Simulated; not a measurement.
# AlGaN2 (P3m1): H_N, q = +1

How does the lattice of AlGaN2 (P3m1) respond to H_N at charge +1, and which states lie at the filling edge? The model is a cell of 72 host atoms with 1 N taken out and 1 H put in.

Method: plane-wave PAW DFT, PBEsol; relaxation and single points of a defect supercell at fixed charge in a uniform background.

### Step 1. Set-up

The cell holds 72 atoms: 18 Al, 18 Ga, 35 N and 1 H. Its edges and angles: a = 9.440 Å, b = 9.440 Å, c = 10.193 Å, α = 90.0°, β = 90.0°, γ = 120.0°. It derives from AlGaN2 (space group P3m1). Nearest the centre at fractional (0.556, 0.444, 0.556): H39 at 0.00 Å, Al57 at 1.91 Å, Al33 at 1.91 Å, Al65 at 1.91 Å, Ga38 at 1.96 Å, N60 at 3.07 Å, N36 at 3.07 Å, N68 at 3.07 Å. The cell carries charge +1.

Structure file:

```xyz
72
Lattice="9.4401 0.0000 0.0000 -4.7200 8.1753 0.0000 0.0000 0.0000 10.1926" Properties=species:S:1:pos:R:3 pbc="T T T"
Al    0.0000    0.0000    5.0939
Ga    1.5733    0.9084    2.5339
N     1.5733    0.9084    0.5736
N     0.0000    0.0000    3.1959
Al    0.0000    0.0000   10.1902
Ga    1.5733    0.9084    7.6302
N     1.5733    0.9084    5.6700
N     0.0000    0.0000    8.2923
Al   -1.5733    2.7251    5.0939
Ga    0.0000    3.6335    2.5339
N     0.0000    3.6335    0.5736
N    -1.5733    2.7251    3.1959
Al   -1.5733    2.7251   10.1902
Ga    0.0000    3.6335    7.6302
N     0.0000    3.6335    5.6700
N    -1.5733    2.7251    8.2923
Al   -3.1467    5.4502    5.0939
Ga   -1.5733    6.3586    2.5339
N    -1.5733    6.3586    0.5736
N    -3.1467    5.4502    3.1959
Al   -3.1467    5.4502   10.1902
Ga   -1.5733    6.3586    7.6302
N    -1.5733    6.3586    5.6700
N    -3.1467    5.4502    8.2923
Al    3.1467    0.0000    5.0939
Ga    4.7200    0.9084    2.5339
N     4.7200    0.9084    0.5736
N     3.1467    0.0000    3.1959
Al    3.1467    0.0000   10.1902
Ga    4.7200    0.9084    7.6302
N     4.7200    0.9084    5.6700
N     3.1467    0.0000    8.2923
Al    1.5733    2.7251    5.0939
Ga    3.1467    3.6335    2.5339
N     3.1467    3.6335    0.5736
N     1.5733    2.7251    3.1959
Al    1.5733    2.7251   10.1902
Ga    3.1467    3.6335    7.6302
H     3.1467    3.6335    5.6700
N     1.5733    2.7251    8.2923
Al    0.0000    5.4502    5.0939
Ga    1.5733    6.3586    2.5339
N     1.5733    6.3586    0.5736
N     0.0000    5.4502    3.1959
Al    0.0000    5.4502   10.1902
Ga    1.5733    6.3586    7.6302
N     1.5733    6.3586    5.6700
N     0.0000    5.4502    8.2923
Al    6.2934    0.0000    5.0939
Ga    7.8667    0.9084    2.5339
N     7.8667    0.9084    0.5736
N     6.2934    0.0000    3.1959
Al    6.2934    0.0000   10.1902
Ga    7.8667    0.9084    7.6302
N     7.8667    0.9084    5.6700
N     6.2934    0.0000    8.2923
Al    4.7200    2.7251    5.0939
Ga    6.2934    3.6335    2.5339
N     6.2934    3.6335    0.5736
N     4.7200    2.7251    3.1959
Al    4.7200    2.7251   10.1902
Ga    6.2934    3.6335    7.6302
N     6.2934    3.6335    5.6700
N     4.7200    2.7251    8.2923
Al    3.1467    5.4502    5.0939
Ga    4.7200    6.3586    2.5339
N     4.7200    6.3586    0.5736
N     3.1467    5.4502    3.1959
Al    3.1467    5.4502   10.1902
Ga    4.7200    6.3586    7.6302
N     4.7200    6.3586    5.6700
N     3.1467    5.4502    8.2923
```

The host's dielectric constants go in as inputs: (5.11, 5.11, 5.28) for the electrons alone, (9.11, 9.11, 10.27) with the ions, from a response run on this crystal (DFPT, PBEsol) at that run's own cell.

The cell's shortest repeat is 9.4 Å.

The total moment is held at 1 μB.

### Step 2. Geometry, PBEsol

Each atom starts 0.05 Å or so off its site in a random direction: a symmetric start keeps its symmetry, and would miss off-centre moves and Jahn–Teller distortions. Forces are taken at one point at (¼, ¼, ¼). The cell holds 1 electron fewer than the neutral one, with a uniform background that keeps it neutral on the whole. The electron count is odd, so at least one spin is unpaired; this run locks the moment at 1 μB.

qp1_M1.relax/input.yaml

```yaml
crystal:
  lattice:
    - [9.44005648, 0.0, 0.0]
    - [-4.72002824, 8.17532872, 0.0]
    - [0.0, 0.0, 10.19263602]
  atoms:
    - { symbol: Al, position: [0.0, 0.0, 0.49976451] }
    - { symbol: Ga, position: [0.22222222, 0.11111111, 0.24860215] }
    - { symbol: "N", position: [0.22222222, 0.11111111, 0.05627952] }
    - { symbol: "N", position: [0.0, 0.0, 0.31355382] }
    - { symbol: Al, position: [0.0, 0.0, 0.99976451] }
    - { symbol: Ga, position: [0.22222222, 0.11111111, 0.74860215] }
    - { symbol: "N", position: [0.22222222, 0.11111111, 0.55627952] }
    - { symbol: "N", position: [0.0, 0.0, 0.81355382] }
    - { symbol: Al, position: [0.0, 0.33333333, 0.49976451] }
    - { symbol: Ga, position: [0.22222222, 0.44444444, 0.24860215] }
    - { symbol: "N", position: [0.22222222, 0.44444444, 0.05627952] }
    - { symbol: "N", position: [0.0, 0.33333333, 0.31355382] }
    - { symbol: Al, position: [0.0, 0.33333333, 0.99976451] }
    - { symbol: Ga, position: [0.22222222, 0.44444444, 0.74860215] }
    - { symbol: "N", position: [0.22222222, 0.44444444, 0.55627952] }
    - { symbol: "N", position: [0.0, 0.33333333, 0.81355382] }
    - { symbol: Al, position: [0.0, 0.66666667, 0.49976451] }
    - { symbol: Ga, position: [0.22222222, 0.77777778, 0.24860215] }
    - { symbol: "N", position: [0.22222222, 0.77777778, 0.05627952] }
    - { symbol: "N", position: [0.0, 0.66666667, 0.31355382] }
    - { symbol: Al, position: [0.0, 0.66666667, 0.99976451] }
    - { symbol: Ga, position: [0.22222222, 0.77777778, 0.74860215] }
    - { symbol: "N", position: [0.22222222, 0.77777778, 0.55627952] }
    - { symbol: "N", position: [0.0, 0.66666667, 0.81355382] }
    - { symbol: Al, position: [0.33333333, 0.0, 0.49976451] }
    - { symbol: Ga, position: [0.55555556, 0.11111111, 0.24860215] }
    - { symbol: "N", position: [0.55555556, 0.11111111, 0.05627952] }
    - { symbol: "N", position: [0.33333333, 0.0, 0.31355382] }
    - { symbol: Al, position: [0.33333333, 0.0, 0.99976451] }
    - { symbol: Ga, position: [0.55555556, 0.11111111, 0.74860215] }
    - { symbol: "N", position: [0.55555556, 0.11111111, 0.55627952] }
    - { symbol: "N", position: [0.33333333, 0.0, 0.81355382] }
    - { symbol: Al, position: [0.33333333, 0.33333333, 0.49976451] }
    - { symbol: Ga, position: [0.55555556, 0.44444444, 0.24860215] }
    - { symbol: "N", position: [0.55555556, 0.44444444, 0.05627952] }
    - { symbol: "N", position: [0.33333333, 0.33333333, 0.31355382] }
    - { symbol: Al, position: [0.33333333, 0.33333333, 0.99976451] }
    - { symbol: Ga, position: [0.55555556, 0.44444444, 0.74860215] }
    - { symbol: H, position: [0.55555556, 0.44444444, 0.55627952] }
    - { symbol: "N", position: [0.33333333, 0.33333333, 0.81355382] }
    - { symbol: Al, position: [0.33333333, 0.66666667, 0.49976451] }
    - { symbol: Ga, position: [0.55555556, 0.77777778, 0.24860215] }
    - { symbol: "N", position: [0.55555556, 0.77777778, 0.05627952] }
    - { symbol: "N", position: [0.33333333, 0.66666667, 0.31355382] }
    - { symbol: Al, position: [0.33333333, 0.66666667, 0.99976451] }
    - { symbol: Ga, position: [0.55555556, 0.77777778, 0.74860215] }
    - { symbol: "N", position: [0.55555556, 0.77777778, 0.55627952] }
    - { symbol: "N", position: [0.33333333, 0.66666667, 0.81355382] }
    - { symbol: Al, position: [0.66666667, 0.0, 0.49976451] }
    - { symbol: Ga, position: [0.88888889, 0.11111111, 0.24860215] }
    - { symbol: "N", position: [0.88888889, 0.11111111, 0.05627952] }
    - { symbol: "N", position: [0.66666667, 0.0, 0.31355382] }
    - { symbol: Al, position: [0.66666667, 0.0, 0.99976451] }
    - { symbol: Ga, position: [0.88888889, 0.11111111, 0.74860215] }
    - { symbol: "N", position: [0.88888889, 0.11111111, 0.55627952] }
    - { symbol: "N", position: [0.66666667, 0.0, 0.81355382] }
    - { symbol: Al, position: [0.66666667, 0.33333333, 0.49976451] }
    - { symbol: Ga, position: [0.88888889, 0.44444444, 0.24860215] }
    - { symbol: "N", position: [0.88888889, 0.44444444, 0.05627952] }
    - { symbol: "N", position: [0.66666667, 0.33333333, 0.31355382] }
    - { symbol: Al, position: [0.66666667, 0.33333333, 0.99976451] }
    - { symbol: Ga, position: [0.88888889, 0.44444444, 0.74860215] }
    - { symbol: "N", position: [0.88888889, 0.44444444, 0.55627952] }
    - { symbol: "N", position: [0.66666667, 0.33333333, 0.81355382] }
    - { symbol: Al, position: [0.66666667, 0.66666667, 0.49976451] }
    - { symbol: Ga, position: [0.88888889, 0.77777778, 0.24860215] }
    - { symbol: "N", position: [0.88888889, 0.77777778, 0.05627952] }
    - { symbol: "N", position: [0.66666667, 0.66666667, 0.31355382] }
    - { symbol: Al, position: [0.66666667, 0.66666667, 0.99976451] }
    - { symbol: Ga, position: [0.88888889, 0.77777778, 0.74860215] }
    - { symbol: "N", position: [0.88888889, 0.77777778, 0.55627952] }
    - { symbol: "N", position: [0.66666667, 0.66666667, 0.81355382] }
  host:
    repeats: [3, 3, 2]
    atoms:
      - { symbol: Al, position: [0.0, 0.0, 0.99952902] }
      - { symbol: Ga, position: [0.66666667, 0.33333333, 0.4972043] }
      - { symbol: "N", position: [0.66666667, 0.33333333, 0.11255905] }
      - { symbol: "N", position: [0.0, 0.0, 0.62710764] }
total_charge: 1
basis:
  ecutwfc: 420
  xc_grid: 2
hamiltonian:
  xc: pbesol
kpoints:
  mp_grid: { grid: [1, 1, 1], shift: [0.25, 0.25, 0.25] }
magnetization:
  spin_polarized: true
  initial_magnetization: 1
  spin_locking: { lock_magnetization: hard }
scf:
  occupations: { method: fixed }
  max_iter: 60
output:
  forces: true
  charged_corrections:
    epsilon: [5.11, 5.11, 5.28]
    static_epsilon: [9.11, 9.11, 10.27]
    defect_position: [0.555556, 0.444444, 0.55628]
relax:
  f_tol: 0.02
  max_steps: 80
  random_displacement: { amplitude: 0.05, seed: 7234 }
checkpoint:
  write: "../qp1_M1.relax.run"
  compress: false
  write_wavefunctions: true
  write_every: 100000
```

Launch:

```sh
> dft run input.yaml --threads 4 --pin off --max-ram 7536MiB --backend cpu --events-out ev --progress --plain --runs-dir out
```

Numbers of over 12 decimals in the logs are rounded to 6 here.

What it wrote:

```text
[... repeated set-up lines and file paths are left out, and long positions are rounded to six places ...]
Engine: dft, aarch64-unknown-linux-gnu
Pseudopotentials: kind: paw
Pseudopotential: Al, paw, valence charge 3, recommended cutoff 420 eV (normal), Al.paw
Pseudopotential: Ga, paw, valence charge 13, recommended cutoff 420 eV (normal), Ga.paw
Pseudopotential: N, paw, valence charge 5, recommended cutoff 420 eV (normal), N.paw
Pseudopotential: H, paw, valence charge 1, recommended cutoff 420 eV (normal), H.paw
Functional definition: PBEsol
  exchange = pbesol_x
  correlation = pbesol_c
Crystal: 72 atoms, lattice volume = 786.622 Å³
Basis set: ecut = 420 eV, 15335 PW (Γ), exchange–correlation on 128×128×144 points (8 copies of the dense FFT grid, shifted against one another)
Bands: 304, of which v1, the nominal top of the filled ones, is band 232 counted from 1 (231 counted from 0)
Symmetry: 1 space group operations
k-points: 1
Non-local potential: Al, projectors of the file, l = 0: 2, l = 1: 2, l = 2: 1
Non-local potential: Ga, projectors of the file, l = 0: 2, l = 1: 2, l = 2: 3, l = 3: 1
Non-local potential: N, projectors of the file, l = 0: 2, l = 1: 2, l = 2: 1
Non-local potential: H, projectors of the file, l = 0: 2, l = 1: 1
PAW form: soft (Blöchl's): semilocal exchange-correlation on the pseudo side does not see the compensation charge
PAW frozen core: Al, regenerated for the run's functional, and the local potential with it (the file was generated under x = pbe(κ = 0.804, μ = 0.219515), c = pbe(β = 0.066725))
PAW frozen core: Ga, regenerated for the run's functional, and the local potential with it (the file was generated under x = pbe(κ = 0.804, μ = 0.219515), c = pbe(β = 0.066725))
PAW frozen core: N, regenerated for the run's functional, and the local potential with it (the file was generated under x = pbe(κ = 0.804, μ = 0.219515), c = pbe(β = 0.066725))
PAW one-centre angular grid: Al, 110 points (default); XC on 64 Gauss nodes
PAW one-centre angular grid: Ga, 590 points (default); XC on 64 Gauss nodes
PAW one-centre angular grid: N, 110 points (default); XC on 64 Gauss nodes
PAW one-centre angular grid: H, 110 points (default); XC on 64 Gauss nodes
Initial density: superposition of atomic densities (chi_scale 0.1, normalization cell, long waves kept (reshape's long-wave potential 0.28 eV rms))
Starting moments: Σ|m| = 1 μB on 72 of 72 sites
Initial wavefunctions: pseudopotential atomic-orbital guess
Functional: x = pbesol(κ = 0.804, μ = 0.123457), c = pbesol(β = 0.046)
SCF iter   1: F=—  HF=-90192.337125 eV  |F-HF|=—  |Δ(HF+E_count)|=         —  Δρ=5.87e-2 (↑5.74e-2 ↓5.87e-2)  dr2=1.09e2  dr2_m=8.57e-2  M=1.000 μB ∫|m|=1.043 μB  β_m=0.30  ethr=3.10e-3  ⟨swp⟩=5.0  Hψ=1744  notcnv=0  defer=134
preconditioner: auto → Resta (q_TF=auto, 2.498 Å⁻¹)  ε∞=4.0  [insulator: Δε(μ)=0.618 eV  Ē_g=16.530 eV  n_scr=212 (ndim 8)  ℏωp=28.5 eV  f_vac=0.000  ε∞_Penn≈4.0]
spin=Collinear: Resta preconditioning applied to the charge; magnetization (m = ρ↑ − ρ↓) channel mixes plain (no charge-response kernel on spin).
SCF iter   2: F=—  HF=-90168.487184 eV  |F-HF|=—  |Δ(HF+E_count)|=    2.38e1  Δρ=3.24e-2 (↑3.15e-2 ↓3.24e-2)  dr2=3.09e1  dr2_m=4.18e-2  M=1.000 μB ∫|m|=1.041 μB  β_m=0.45  ethr=3.10e-3  ⟨swp⟩=3.0  Hψ=1073  notcnv=0  defer=141
SCF iter   3: F=—  HF=-90159.462393 eV  |F-HF|=—  |Δ(HF+E_count)|=    9.02e0  Δρ=1.18e-2 (↑1.16e-2 ↓1.18e-2)  dr2=2.85e0  dr2_m=5.55e-3  M=1.000 μB ∫|m|=1.064 μB  β_m=0.69  ethr=3.10e-3  ⟨swp⟩=2.0  Hψ=841  notcnv=0  defer=140
SCF iter   4: F=—  HF=-90158.693844 eV  |F-HF|=—  |Δ(HF+E_count)|=   7.69e-1  Δρ=1.55e-3 (↑1.55e-3 ↓1.53e-3)  dr2=6.83e-2  dr2_m=2.49e-4  M=1.000 μB ∫|m|=1.095 μB  β_m=0.84  ethr=6.15e-4  ⟨swp⟩=2.0  Hψ=690  notcnv=0  defer=140
SCF iter   5: F=—  HF=-90158.717630 eV  |F-HF|=—  |Δ(HF+E_count)|=   2.38e-2  Δρ=1.13e-3 (↑1.13e-3 ↓1.09e-3)  dr2=2.80e-2  dr2_m=1.65e-4  M=1.000 μB ∫|m|=1.097 μB  β_m=0.75  ethr=1.48e-5  ⟨swp⟩=3.0  Hψ=1019  notcnv=0  defer=141
SCF iter   6: F=—  HF=-90158.709641 eV  |F-HF|=—  |Δ(HF+E_count)|=   7.99e-3  Δρ=2.47e-4 (↑2.47e-4 ↓2.12e-4)  dr2=1.77e-3  dr2_m=3.87e-5  M=1.000 μB ∫|m|=1.098 μB  β_m=0.72  ethr=6.05e-6  ⟨swp⟩=2.0  Hψ=939  notcnv=0  defer=141
SCF iter   7: F=—  HF=-90158.709947 eV  |F-HF|=—  |Δ(HF+E_count)|=   3.06e-4  Δρ=1.13e-4 (↑1.13e-4 ↓7.41e-5)  dr2=2.85e-4  dr2_m=1.17e-5  M=1.000 μB ∫|m|=1.098 μB  β_m=0.82  ethr=3.83e-7  ⟨swp⟩=2.0  Hψ=998  notcnv=0  defer=141
SCF iter   8: F=—  HF=-90158.710029 eV  |F-HF|=—  |Δ(HF+E_count)|=   8.22e-5  Δρ=6.85e-5 (↑6.85e-5 ↓6.71e-5)  dr2=1.36e-4  dr2_m=6.74e-7  M=1.000 μB ∫|m|=1.098 μB  β_m=0.74  ethr=6.16e-8  ⟨swp⟩=2.0  Hψ=935  notcnv=0  defer=141
SCF iter   9: F=—  HF=-90158.710004 eV  |F-HF|=—  |Δ(HF+E_count)|=   2.53e-5  Δρ=1.36e-5 (↑1.36e-5 ↓1.09e-5)  dr2=5.51e-6  dr2_m=7.31e-8  M=1.000 μB ∫|m|=1.098 μB  β_m=0.77  ethr=2.16e-9  ⟨swp⟩=2.0  Hψ=2006  notcnv=0
SCF iter  10: F=—  HF=-90158.710004 eV  |F-HF|=—  |Δ(HF+E_count)|=   2.93e-7  Δρ=8.16e-6 (↑8.16e-6 ↓4.65e-6)  dr2=1.12e-6  dr2_m=1.02e-7  M=1.000 μB ∫|m|=1.098 μB  β_m=0.72  ethr=1.19e-9  ⟨swp⟩=3.0  Hψ=1537  notcnv=0
[...]
relax step   2: F+E_penalty+E_count = -90160.60488204 eV  Δ(F+E_penalty+E_count) = -1.895e0 eV  max|allowed force component| = 9.155e-1 eV/Å  Δτ_max = 0.1813 Å  (7 SCF iters, dr2 threshold 1.00e-4 eV, accepted)
relax step   3: F+E_penalty+E_count = -90161.24718431 eV  Δ(F+E_penalty+E_count) = -6.423e-1 eV  max|allowed force component| = 4.351e-1 eV/Å  Δτ_max = 0.1959 Å  (6 SCF iters, dr2 threshold 5.24e-5 eV, accepted)
relax step   4: F+E_penalty+E_count = -90161.37937295 eV  Δ(F+E_penalty+E_count) = -1.322e-1 eV  max|allowed force component| = 2.647e-1 eV/Å  Δτ_max = 0.1955 Å  (6 SCF iters, dr2 threshold 3.28e-5 eV, accepted)
relax step   5: F+E_penalty+E_count = -90161.41799579 eV  Δ(F+E_penalty+E_count) = -3.862e-2 eV  max|allowed force component| = 1.615e-1 eV/Å  Δτ_max = 0.2000 Å  (7 SCF iters, dr2 threshold 1.58e-5 eV, accepted)
relax step   6: F+E_penalty+E_count = -90161.43175971 eV  Δ(F+E_penalty+E_count) = -1.376e-2 eV  max|allowed force component| = 7.934e-2 eV/Å  Δτ_max = 0.0996 Å  (6 SCF iters, dr2 threshold 9.65e-6 eV, accepted)
relax step   7: F+E_penalty+E_count = -90161.43445148 eV  Δ(F+E_penalty+E_count) = -2.692e-3 eV  max|allowed force component| = 2.203e-2 eV/Å  Δτ_max = 0.0255 Å  (5 SCF iters, dr2 threshold 1.52e-6 eV, accepted)
[...]
relax step   8: F+E_penalty+E_count = -90161.43462382 eV  Δ(F+E_penalty+E_count) = -1.723e-4 eV  max|allowed force component| = 8.357e-3 eV/Å  Δτ_max = 0.0050 Å  (5 SCF iters, accepted)
NSCF: frozen V_eff on 1 k-points
the band table was solved once a step of the walk had ended and its energy, with any forces and stress, was formed, with the checks that follow a solve (2736 applications of the Hamiltonian). They found nothing against the state; [...]
SCF converged after 5 iterations
Magnetization: 1.0000 μB (232.0000 up, 231.0000 down)
Absolute magnetization: 1.0576 μB (∫|ρ↑−ρ↓|, with the PAW one-centre terms)
Spin contamination: 0.0021 ħ² per cell (⟨S²⟩ above its minimum at these occupations)
Per-site moments (μB) at R_I (Å): [(0.00281107, 0.779927), (0.000168163, 0.797192), (0.00133965, 0.784489), [... 69 left out ...]
Free energy (F): -90161.434624 eV
Harris-Foulkes:  -90161.434624 eV  (|F-HF|=8.69e-8)
Internal energy: -90161.434624 eV  (E = F + TS)
E sigma→0 (E₀):  -90161.434624 eV
Fermi energy:    10.044639 (↑ 10.044639, ↓ 8.046081) eV
--- Per-component energies (eV) ---
  E_band       = -62.690462
  E_kinetic    = 7160.711034
  E_local      = -46382.921178  (includes V_loc(G=0)·N_el)
  E_nonlocal   = 9514.467819
  E_hartree    = 21087.314265
  E_xc         = -4050.180070
  E_vxc        = -4266.489880  (∫ρ·V_xc dr)
  E_paw        = -47640.677190  (= ΣΔE_a)
  E_vpaw       = -8263.113550  (= ΣTr[D̂ρ^β])
  E_aug_tail   = 0.001010  (compensation charges beyond the density's cutoff)
  E_ewald      = -29867.011875
  E_core_change = 16.861562  (= ΣΔE_core)
  E_smearing   = -0.000000  (= −TS)
  E_closure    = -0.000000  (closes the sum)
  E_deformation_potential = 17.516450  (in the stress; not in F)
  Σ components = -90161.434624   (vs F -90161.434624, Δ=0.00e0)
--- Forces (eV/Å), atoms counted from 1 ---
  atom   1  Al     0.00147859    -0.00197673     0.00040410
  atom   2  Ga    -0.00010473     0.00017468     0.00116331
  [... 4 atoms left out ...]
  atom   7  N     -0.00044221     0.00257595    -0.00205004
  [... 25 atoms left out ...]
  atom  33  Al     0.00835731     0.00255303     0.00636320
  atom  34  Ga     0.00234031    -0.00097029     0.00272248
  [... 1 atom left out ...]
  atom  36  N      0.00149811     0.00056231     0.00282835
  [... 1 atom left out ...]
  atom  38  Ga    -0.00200418    -0.00344534    -0.00503124
  atom  39  H     -0.00790741    -0.00118164    -0.00154817
  [... 17 atoms left out ...]
  atom  57  Al    -0.00725585    -0.00257582     0.00121604
  [... 2 atoms left out ...]
  atom  60  N      0.00050130     0.00077093    -0.00518558
  [... 4 atoms left out ...]
  atom  65  Al    -0.00327137     0.00102490     0.00118266
  [... 2 atoms left out ...]
  atom  68  N      0.00040897    -0.00205452     0.00281836
  [... 4 atoms left out ...]
  max |Σ_I F_I| component: 1.99e-4 eV/Å
--- Charged-cell corrections in eV (Makov–Payne, q = +1.000 e, ε = [9.110, 9.110, 10.270]) ---
  F (periodic)     = -90161.434624  (uncorrected; the corrections below are reported, never added to it)
  E_corr1          = +0.234677  (monopole, q²α_M/2ε̄L, of the cell on which ε is isotropic)
  F Makov-Payne    = -90161.199947  (F + E_corr1; no measured alignment; for a localised charge, not one spread in a band: unchecked)
  no potential alignment in this run, which stands beside a crystal: run the host's input off dft write-host-input, and read the two finished runs by dft place-levels (neither reads a slab, a wire or a sheet, whose cell leaves a vacuum)
--- Band table (eV) ---
  k-point 0 ↑: bands = ["-7.0517", "-6.8162", "-6.8017", "-6.7744", [... 296 left out ...] "17.5522", "17.6178", "17.6309", "17.6761"]
  k-point 0 ↓: bands = ["-7.0394", "-6.8031", "-6.7893", "-6.7598", [... 296 left out ...] "17.5694", "17.6374", "17.6540", "17.6918"]
--- Relaxed structure (8 steps of the walk, 8 accepted, 0 SCFs on fresh bases) ---
  F+E_penalty+E_count = -90161.43462382 eV   max|allowed force component| = 8.357e-3 eV/Å
  atoms:
    - { symbol: Al, position: [-0.001101, -0.000967, 0.500284] }
    - { symbol: Ga, position: [0.219798, 0.107449, 0.245730] }
    [... 4 atoms left out ...]
    - { symbol: N, position: [0.218954, 0.105553, 0.557265] }
    [... 25 atoms left out ...]
    - { symbol: Al, position: [0.312882, 0.316344, 0.490584] }
    - { symbol: Ga, position: [0.553712, 0.442274, 0.249207] }
    [... 1 atom left out ...]
    - { symbol: N, position: [0.329559, 0.331060, 0.309156] }
    [... 1 atom left out ...]
    - { symbol: Ga, position: [0.564526, 0.459670, 0.755442] }
    - { symbol: H, position: [0.520565, 0.379981, 0.517968] }
    [... 17 atoms left out ...]
    - { symbol: Al, position: [0.669488, 0.318635, 0.492296] }
    [... 2 atoms left out ...]
    - { symbol: N, position: [0.666815, 0.331790, 0.310591] }
    [... 4 atoms left out ...]
    - { symbol: Al, position: [0.675183, 0.681778, 0.505578] }
    [... 2 atoms left out ...]
    - { symbol: N, position: [0.664087, 0.661978, 0.321131] }
    [... 4 atoms left out ...]
```

Wall time 2.8 min (4 threads of Arm Neoverse V2, shared host); peak memory 2.8 GiB; 11 min of CPU time.

(Part 1 of 2 ends here.)

[Logs are printed without paths, hosts, clocks, repeated set-up lines and the standing remarks that a program may print on its own settings, such as how far it seeks lower states.]

[Hosts, paths, dates, database ids (printed as entryN), source tags and the programs' standing remarks are cut or masked in the printed files.]

[A defect's name tells the site on which it was built; relaxed atoms can leave that site.]

[For some hosts the program warned that the k-mesh of the response run may be too coarse for force constants and the static dielectric constant; such warnings are not shown here.]
